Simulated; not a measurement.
# Charge state +1 of N_Si in Si (Fd-3m), part 2 of 2

Wanted: the geometry of N_Si at charge +1 in Si (Fd-3m), and the states that it brings. We take a cell of 64 host atoms with 1 Si taken out and 1 N put in.

Plane-wave PAW DFT, PBE; relaxation and single points of a defect supercell at fixed charge in a uniform background.

So far: Starting point; Relaxing the atoms, PBE.

## (3) Single point on the relaxed structure

Level of this step: plane-wave PAW DFT, PBE; single point of a charged defect supercell on the structure relaxed with PBE; PAW set soft_1.

Defect states can disperse in a cell of this size, so the energy is taken again at a 2×2×2 shifted mesh, on the relaxed structure. This run also reports how far each state near the gap is spread, and the spin density at the nuclei.

The sampling is now a 2×2×2 shifted mesh.

The input, qp1_M2.point/input.yaml:

```yaml
crystal:
  checkpoint: "../qp1_M2.relax_smeared.run"
  host: checkpoint
total_charge: 1
basis:
  ecutwfc: 420
  xc_grid: 2
hamiltonian:
  xc: pbe
  pseudopotentials: { kind: paw, paw: { folder: soft_1 } }
kpoints:
  mp_grid: { grid: [2, 2, 2], shift: [0.5, 0.5, 0.5] }
magnetization:
  spin_polarized: true
  initial_magnetization: 2
  spin_locking: { lock_magnetization: hard }
scf:
  occupations: { method: fermi_dirac, width: 0.01 }
  max_iter: 100
output:
  forces: true
  eigenvalues: true
  charged_corrections:
    epsilon: 12.98
    static_epsilon: 12.98
    defect_position: [0.5, 0.5, 0.5]
  eigenstates: { localisation: true }
  populations: true
  efg: {}
  band_densities: [{ bands: [v1, v1] }, { bands: [c1, c1] }]
  write_density: true
  write_potential: true
  volumetric_format: npy
checkpoint:
  read: "../qp1_M2.relax_smeared.run"
  write: "../qp1_M2.point.run"
  compress: false
  write_wavefunctions: false
  write_every: 100000
```

Command:

```bash
> dft run input.yaml --threads 4 --pin off --max-ram 7536MiB --backend cpu --events-out ev --progress --plain --runs-dir out
```

Numbers of over 12 decimals in the logs are rounded to 6 here.

The program printed:

```text
[...]
crystal.checkpoint: the structure is that of <dir>, a `relax` run, at its step 8: its result, under pbe at a charge of 1 e; 64 atoms read, 0 with a starting moment; crystal.structure_sha256 for this input is
[...]
Crystal: 64 atoms, lattice volume = 1309.010 Å³
Basis set: ecut = 420 eV, 25677 PW (Γ), exchange–correlation on 150×150×150 points (8 copies of the dense FFT grid, shifted against one another)
Bands: 193, of which v1, the nominal top of the filled ones, is band 128 counted from 1 (127 counted from 0)
Symmetry: 1 space group operations
[...]
k-points: 4 of 8 (time reversal used)
[...]
Stability of the state it starts from, as read at its close in the collinear treatment: not read negative (Ritz values of 1 − χ₀K, real part plus size of imaginary part, from 0.87 to 1.2, by its mixing steps under no symmetry); [...]
Starting moments: Σ|m| = 2 μB on 64 of 64 sites; this step starts from the density that it was given
[...]
iter 1 solved again at ethr=5.46e-5 eV; its pass at ethr=3.10e-3 eV (dr2=1.40e-1 eV) is discarded
[...]
SCF iter   9: F=-40443.994835 eV  HF=-40443.994835 eV  |F-HF|=1.08e-9  |Δ(HF+E_count)|=   1.91e-8  Δρ=1.15e-7 (↑1.09e-7 ↓1.15e-7)  dr2=8.31e-10  dr2_m=3.55e-11  M=2.000 μB ∫|m|=2.010 μB  ethr=8.69e-12  ⟨swp⟩=8.6  Hψ=7803  notcnv=0
SCF 1 converged in 9 iterations: F = -40443.994835 eV  dr2 = 8.31e-10
[...]
SCF converged after 9 iterations
[...]
Magnetization: 2.0000 μB (129.0000 up, 127.0000 down)
Absolute magnetization: 2.0101 μB (∫|ρ↑−ρ↓|, with the PAW one-centre terms)
[...]
Per-site moments (μB) at R_I (Å): [(0.00724134, 0.974776), (0.00797739, 0.974880), (0.00867607, 0.974710), [... 61 left out ...]
Free energy (F): -40443.994835 eV
[...]
Internal energy: -40443.988554 eV  (E = F + TS)
E sigma→0 (E₀):  -40443.991695 eV
Entropy (-TS):   -0.006281 eV (-0.098 meV/atom)
Fermi energy:    5.941588 (↑ 6.541789, ↓ 5.632052) eV
[...]
--- Forces (eV/Å), atoms counted from 1 ---
  atom   1  Si     0.06093879    -0.06060559    -0.06034273
  atom   2  Si     0.08623400    -0.05088924    -0.05053575
  [... 9 atoms left out ...]
  atom  12  Si     0.03554819    -0.06942710    -0.01871774
  [... 3 atoms left out ...]
  atom  16  Si    -0.00276474     0.07444237     0.00156279
  [... 2 atoms left out ...]
  atom  19  Si     0.03696457    -0.01829274    -0.06837765
  [... 3 atoms left out ...]
  atom  23  Si    -0.00304758     0.00222208     0.07387768
  [... 14 atoms left out ...]
  atom  38  Si    -0.06311894     0.06247183     0.06217152
  [... 3 atoms left out ...]
  atom  42  Si     0.01539527    -0.06911694    -0.03586554
  [... 14 atoms left out ...]
  atom  57  N      0.05197871    -0.04177193    -0.03835674
  [... 1 atom left out ...]
  atom  59  Si     0.06976138    -0.01727579    -0.03399377
  atom  60  Si     0.06963310    -0.03370826    -0.01801219
  atom  61  Si    -0.07836270    -0.00174493    -0.00238630
  [... 3 atoms left out ...]
  max |Σ_I F_I| component: 1.73e-6 eV/Å
--- PAW observables at the nuclei: V_zz in 10²¹ V/m², potentials from the cell's mean, atoms counted from 1 ---
  [... 22 lines on atoms farther from the defect left out ...]
  atom  12  Si V_zz =    -0.648197   η = 0.8351   by run symmetry: allowed
            electrostatic potential = -1357.846205 V   contact ρ = 12876.987508 e/Å³   contact ρ_s (e/Å³): all electrons +0.017467, valence +0.020619
  [... 6 lines on atoms farther from the defect left out ...]
  atom  16  Si V_zz =    +4.461510   η = 0.0683   by run symmetry: allowed
[...]
atom  19  Si V_zz =    -0.648118   η = 0.8375   by run symmetry: allowed
[...]
atom  23  Si V_zz =    +4.456967   η = 0.0684   by run symmetry: allowed
[...]
atom  38  Si V_zz =    +5.006605   η = 0.0003   by run symmetry: allowed
[...]
atom  42  Si V_zz =    -0.651236   η = 0.8490   by run symmetry: allowed
[...]
atom  57  N  V_zz =    +0.034637   η = 0.0541   by run symmetry: allowed
[...]
atom  59  Si V_zz =    -0.651140   η = 0.8493   by run symmetry: allowed
[...]
atom  60  Si V_zz =    -0.650035   η = 0.8465   by run symmetry: allowed
[...]
atom  61  Si V_zz =    +4.495051   η = 0.0676   by run symmetry: allowed
[...]
--- Charged-cell corrections in eV (Makov–Payne, q = +1.000 e, ε = 12.980) ---
[...]
E_corr1          = +0.143870  (monopole, q²α_M/2εL)
[...]
--- Band table (eV; the first three rows and the last of 8) ---
[...]
[... further k-points left out ...]
--- Löwdin populations: 64 sites ---
  site symbol       q [e]    m [muB]
     0     Si      3.9493     0.0141
     1     Si      3.9488     0.0149
  [... 9 atoms left out ...]
    11     Si      3.9549     0.0228
  [... 3 atoms left out ...]
    15     Si      3.7111     0.1164
  [... 2 atoms left out ...]
    18     Si      3.9549     0.0228
  [... 3 atoms left out ...]
    22     Si      3.7109     0.1164
  [... 14 atoms left out ...]
    37     Si      3.7262     0.1155
  [... 3 atoms left out ...]
    41     Si      3.9548     0.0228
  [... 14 atoms left out ...]
    56      N      5.6897     0.1215
  [... 1 atom left out ...]
    58     Si      3.9548     0.0228
    59     Si      3.9548     0.0228
    60     Si      3.7121     0.1170
  [... 3 atoms left out ...]
  spilling = 0.009524 (of n_electrons = 256.000000)
--- Band densities, each state counted as filled ---
  window                                       electrons  max residual (eV)  cut levels
  bands: [v1, v1]                    1.000000 + 1.000000             3.2e-6           2
  bands: [c1, c1]                    1.000000 + 1.000000             2.3e-4           0
```

It took 2.4 min on 4 threads of Arm Neoverse V2, shared host; peak memory 4.9 GiB; 8.9 min of CPU time.

Under PBE at a 2×2×2 shifted mesh the largest force component on this structure is 0.09 eV/Å.

From eigenstates.tsv, first k-point; energies on the run's zero. The participation number counts the atoms that a state is spread over, of 64; bands count from 0.

```csv
spin,band,energy (eV),occupation,participation,largest share on,share
down,121,4.860,1.00,52.4,Si45,0.03
down,122,4.927,1.00,51.5,Si29,0.03
down,123,5.125,1.00,48.2,Si1,0.05
down,124,5.168,1.00,47.8,Si1,0.05
down,125,5.267,1.00,54.2,Si45,0.03
down,126,5.616,0.83,59.4,Si7,0.02
down,127,5.701,0.00,59.6,Si25,0.02
down,128,6.395,0.00,23.1,Si38,0.09
down,129,6.878,0.00,61.4,Si38,0.03
down,130,6.899,0.00,61.4,Si27,0.02
down,131,7.023,0.00,60.1,Si61,0.03
up,123,5.096,1.00,47.7,Si1,0.05
up,124,5.127,1.00,47.6,Si1,0.05
up,125,5.232,1.00,54.3,Si45,0.03
up,126,5.590,1.00,59.3,Si7,0.02
up,127,5.652,1.00,59.7,Si25,0.02
up,128,6.251,1.00,22.2,Si38,0.09
up,129,6.840,0.00,60.1,Si38,0.03
up,130,6.863,0.00,60.3,Si27,0.03
up,131,6.986,0.00,58.9,Si61,0.04
up,132,7.257,0.00,60.0,Si38,0.03
up,133,7.274,0.00,60.5,Si9,0.03
```

Valence electrons by atom (Löwdin), nearest atoms first, with the excess over far atoms of the same element, which can also hold differences between inequivalent host sites (the log counts sites from 0):

```csv
atom,distance from the centre (Å),electrons,excess
N57,0.01,5.690,-
Si16,2.04,3.711,-0.236
Si61,2.05,3.712,-0.235
Si23,2.05,3.711,-0.236
Si38,2.07,3.726,-0.221
Si42,3.77,3.955,0.008
Si12,3.77,3.955,0.008
Si59,3.77,3.955,0.008
```

The largest moments in the atoms' spheres: N57 0.06, Si38 0.03, Si61 0.03, Si16 0.03, Si23 0.03, Si33 0.02 μB.

Contact couplings A = (2/3) μ0 ge μB gN μN ρs / (2S h), for each element's most abundant magnetic isotope:

```csv
atom,isotope,distance from the centre (Å),contact spin density (e/Å³),A (MHz)
N57,14N,0.01,3.73,89.3
Si38,29Si,2.07,0.601,-39.6
Si61,29Si,2.05,0.592,-39.0
Si16,29Si,2.04,0.587,-38.7
Si23,29Si,2.05,0.586,-38.6
Si17,29Si,7.73,0.309,-20.3
Si9,29Si,7.73,0.309,-20.3
Si33,29Si,7.73,0.309,-20.3
Si63,29Si,5.91,0.149,-9.8
Si64,29Si,5.91,0.149,-9.8
```

Spin density in the ac plane at fractional y = 0.500, through the centre, with atoms of Si and N within 0.45 Å of it.

Ten even steps from '0' (-0.09 × 1e-2 e/Å³) to '9' (8.82 × 1e-2 e/Å³), each cell a mean:
```
0000000000000000000000000000000
0000000000000000000000000000000
0000000000000000000000000000000
0000000000000000000000000000000
0000000000000000000000000000000
0000000000000000000000000000000
0000000000000000000000000000000
0000000000000000000000000000000
0000000000011100001100000000000
0000000000011000000110000000000
0000000000000012200000000000000
0000000000000049820000000000000
0000000000000037610000000000000
0000000000010000000110000000000
0000000000011000001100000000000
0000000000000100001000000000000
0000000000000000000000000000000
0000000000000000000000000000000
0000000000000000000000000000000
0000000000000000000000000000000
0000000000000000000000000000000
0000000000000000000000000000000
0000000000000000000000000000000
0000000000000000000000000000000
```
Columns run along a (10.9 Å), rows up along c (10.9 Å). Atoms in or near the plane, at fractional coordinates: Si at (0.00, 0.00), Si at (0.26, 0.26), Si at (0.00, 0.50), Si at (0.26, 0.74), Si at (0.50, 0.00), Si at (0.74, 0.26), N at (0.50, 0.50), Si at (0.74, 0.74).

Valence density in the ac plane at fractional y = 0.500, through the centre, with atoms of Si and N within 0.45 Å of it. It is the smooth field of the valence electrons, not physical close to the nuclei.

Ten steps, logarithmic in the rise over the least value, from '_' (0.0 e/Å³) to '@' (3.3 e/Å³), each cell a mean:
```
====++==--..________..--==++======++==--::..______..::--==++==
++++====--::........::--====++++++++==--::::........::--==++++
====--------::::::--------==========----------::::--------====
::::::----============----::::::::::----============------::::
__....::--==++++++++++==--::..____..::--==++++++++++==--::..__
____..::--==++==--==++==--..______..::--==++==--==++==--..____
____..::--++++======++==--::..____..::--==++======++==--::..__
....::::--==++++++++++==--::......::--====++++++++++==--::....
------------============----::::::----==============----------
========----::::::--------====++++====------::::::::----======
==++++==--::........::--==++##%%%%**==--::::........::--==++++
--==++==--..________..::==**@@@@@@%%++--::..______..::--==++==
====++==--..______....::==**%%@@@@##++--::..______..::--==++==
++++====--::......::::----++**##**++==----::::....::::--==++++
====------------------==----------------==----------------====
::::::----========++====----::::::::--====++++========----::::
__....::--==++++==++++==--::........::====++++==++++==--::..__
____..::--++++==--==++==--..______..::--==++==--==++==--..____
____..::--==++====++++==--..______..::--==++======++==--::..__
....::::--====++++++====--::........::--==++++++++====--::....
--------------------------------------------==----------------
========--::::::::::::----============----::::::::::----======
==++++==--::..____..::--==++++++++++==--::..______..::--==++++
--==++==--..________..--==++==--==++==--::..______..::--==++==
```
Columns run along a (10.9 Å), rows up along c (10.9 Å). Atoms in or near the plane, at fractional coordinates: Si at (0.00, 0.00), Si at (0.26, 0.26), Si at (0.00, 0.50), Si at (0.26, 0.74), Si at (0.50, 0.00), Si at (0.74, 0.26), N at (0.50, 0.50), Si at (0.74, 0.74).

Electrostatic potential energy in the ac plane at fractional y = 0.500, through the centre, with atoms of Si and N within 0.45 Å of it. With pseudopotentials it is smooth inside the atoms' cores, unlike the true potential.

Ten even steps from '0' (-30 eV) to '9' (9 eV), each cell a mean:
```
2048999999998502127999999999721
3579999999999853468999999999874
8899999999999988899999999999998
9999998888999999999998888899999
9999985213789999999986213789999
9999961240489999999972241389999
9999971130489999999972130389999
9999986324789999999986324789999
9999998888888899998888888999999
7889999999988899988889999999987
1268999999998863478899999999851
5038999999999710049999999999712
2048999999999820059999999999721
3579999999988887788899999999874
8999999999988899998889999999998
9999998767888999998888767899999
9999974102689999999984101689999
9999961360489999999971261389999
9999972111589999999973011489999
9999987546899999999987546899999
9999999999999999999999999999999
7889999999999887789999999999987
1268999999998721148999999999851
5038999999998405316999999999612
```
Columns run along a (10.9 Å; values clipped at the 3rd and 97th percentile), rows up along c (10.9 Å). Atoms in or near the plane, at fractional coordinates: Si at (0.00, 0.00), Si at (0.26, 0.26), Si at (0.00, 0.50), Si at (0.26, 0.74), Si at (0.50, 0.00), Si at (0.74, 0.26), N at (0.50, 0.50), Si at (0.74, 0.74).

From the caveats of place-levels on the PBE run of this state at a 2×2×2 shifted mesh, each cut to its opening words:

- charge +1 (2 μB): it parts from the run at its places by a charge that spreads by about 5.3 Å along one vector (1.9 Å or more is wide), by its potential at epsilon 12.98, taken [...]
- charge +1 (2 μB): its moments are held at its close (magnetization.spin_locking), by a field of 0.310 eV a Bohr magneton, and its energy and levels are of the state that this [...]

## (4) Outcome

```
charge                                                                 : +1
total moment                                                           : 2.00 μB, locked in the input
energy over the lowest state of this charge, uncorrected               : 0.38 eV
energy gained in the first finished relaxation of this state as set up : 1.77 eV, from the randomly displaced start
largest displacement from the ideal sites                              : 0.32 Å
neighbours of N57                                                      : Si 2.04, Si 2.04, Si 2.05, Si 2.08, Si 3.76, Si 3.77, Si 3.77, Si 3.77, Si 3.77, Si 3.77, Si 3.77, Si 3.77, Si 3.77, Si 3.78 Å
move of N57 off its site                                               : 0.02 Å
states at the filling edge                                             : filled in part
```

**Reading.** At charge +1 the cell relaxes by 1.77 eV from its start (a figure that depends in part on that start) in its first finished relaxation; after the last one (PBE) atoms stand up to 0.32 Å from the ideal sites. place-levels (PBE) holds charge +1 at 0 μB (lowest) and 2 μB (0.35 eV over the lowest). Another run of this charge, with another spin or start, lies 0.38 eV lower under PBE at a 2×2×2 shifted mesh, so this is not the ground state. The energy fell by 1.771 eV from the randomly displaced start; against the sites as typed, Si16 ends farthest off, by 0.32 Å, once the mean shift is taken out. Under PBE at a 2×2×2 shifted mesh, some levels at the filling edge are filled in part, under a smearing of 0.01 eV. Under PBE the spin or a carrier reads as spread out; as far as it is, those hyperfine couplings shrink as the cell grows and aren't those of a centre alone. Keep in mind: PBE makes the gap too small and tends to spread out bound carriers.

[Logs are printed without paths, hosts, clocks, repeated set-up lines and the standing remarks that a program may print on its own settings, such as how far it seeks lower states.]

[Hosts, paths, dates, database ids (printed as entryN), source tags and the programs' standing remarks are cut or masked in the printed files.]

[A defect's name tells the site on which it was built; relaxed atoms can leave that site.]

[For some hosts the program warned that the k-mesh of the response run may be too coarse for force constants and the static dielectric constant; such warnings are not shown here.]
